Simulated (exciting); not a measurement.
Two BSE runs for the N K edge of Ca2NF, space group I4_1/amd. Run A: exciting, all-electron LAPW+lo, LDA, exchange and screened direct term (singlet BSE), 2×2×3 shifted k points, 62 conduction bands, |G+q| up to 3 bohr⁻¹, full RPA screening with nempty = 96, Lorentzian half width 0.45 eV. Run B has a fault in its input.

Energy from the Kohn–Sham onset, core level to the lowest empty state found on the meshes used; one zero for both, scaled to A's maximum:

| E (eV) | A | B |
| --- | --- | --- |
| -5.5 | 0.01 | 0.03 |
| -5.0 | 0.02 | 0.03 |
| -4.5 | 0.02 | 0.04 |
| -4.0 | 0.02 | 0.05 |
| -3.5 | 0.03 | 0.07 |
| -3.0 | 0.03 | 0.09 |
| -2.5 | 0.04 | 0.13 |
| -2.0 | 0.05 | 0.22 |
| -1.5 | 0.07 | 0.43 |
| -1.0 | 0.11 | 1.07 |
| -0.5 | 0.21 | 2.16 |
| 0.0 | 0.42 | 1.68 |
| 0.5 | 0.82 | 0.93 |
| 1.0 | 1.00 | 0.67 |
| 1.5 | 0.85 | 0.57 |
| 2.0 | 0.72 | 0.58 |
| 2.5 | 0.72 | 0.54 |
| 3.0 | 0.70 | 0.51 |
| 3.5 | 0.71 | 0.47 |
| 4.0 | 0.69 | 0.47 |
| 4.5 | 0.75 | 0.38 |
| 5.0 | 0.59 | 0.28 |
| 5.5 | 0.45 | 0.26 |
| 6.0 | 0.42 | 0.29 |
| 6.5 | 0.46 | 0.25 |
| 7.0 | 0.35 | 0.21 |
| 7.5 | 0.32 | 0.27 |
| 8.0 | 0.44 | 0.31 |
| 8.5 | 0.42 | 0.22 |
| 9.0 | 0.33 | 0.17 |
| 9.5 | 0.24 | 0.14 |
| 10.0 | 0.21 | 0.13 |
| 10.5 | 0.19 | 0.13 |
| 11.0 | 0.17 | 0.12 |
| 11.5 | 0.18 | 0.15 |
| 12.0 | 0.23 | 0.18 |
| 12.5 | 0.24 | 0.17 |
| 13.0 | 0.22 | 0.14 |
| 13.5 | 0.17 | 0.11 |
| 14.0 | 0.14 | 0.10 |
| 14.5 | 0.13 | 0.10 |
| 15.0 | 0.12 | 0.10 |
| 15.5 | 0.13 | 0.11 |
| 16.0 | 0.15 | 0.12 |
| 16.5 | 0.14 | 0.12 |
| 17.0 | 0.14 | 0.13 |
| 17.5 | 0.15 | 0.13 |
| 18.0 | 0.14 | 0.13 |
| 18.5 | 0.16 | 0.17 |
| 19.0 | 0.20 | 0.19 |
| 19.5 | 0.22 | 0.22 |
| 20.0 | 0.25 | 0.26 |
| 20.5 | 0.32 | 0.31 |
| 21.0 | 0.39 | 0.28 |

**Question.** What most likely went wrong in run B?

Far too few empty states in the screening (empty states in the screening from 96 to 8). The spectrum differs from run A by 93 % r.m.s. Moving the earlier curve by -1.5 eV leaves 53 %. The highest maximum lies at -0.4 eV (2.18), against 1.0 eV (1.00). The first bright state moves from -0.32 to -0.71 eV. Too few states underscreen, so the attraction is too strong. Other settings could leave a like mark; this is the change that was made.

Wall times in the study that this comes from, which may hold more runs than are used here (exciting, LDA, LAPW, Ca2NF, 8 atoms), all on 4 MPI ranks of Arm Neoverse V1, shared host:

| run | k-mesh | empty bands | runs | wall time |
| --- | --- | --- | --- | --- |
| SCF | 3×3×4 | – | 2 | 78 to 87 s each |
| core-level BSE | 2×2×3 | 62 | 1 | 11 min |
| core-level BSE, from stored matrix elements (altered settings) | 2×2×3 | 62 | 1 | 3.6 min |

Each time is that of one step. Some steps read the files of earlier runs, which need not all be listed here.

[Hosts, paths, dates, database ids (printed as entryN), source tags and the programs' standing remarks are cut or masked in the printed files.]
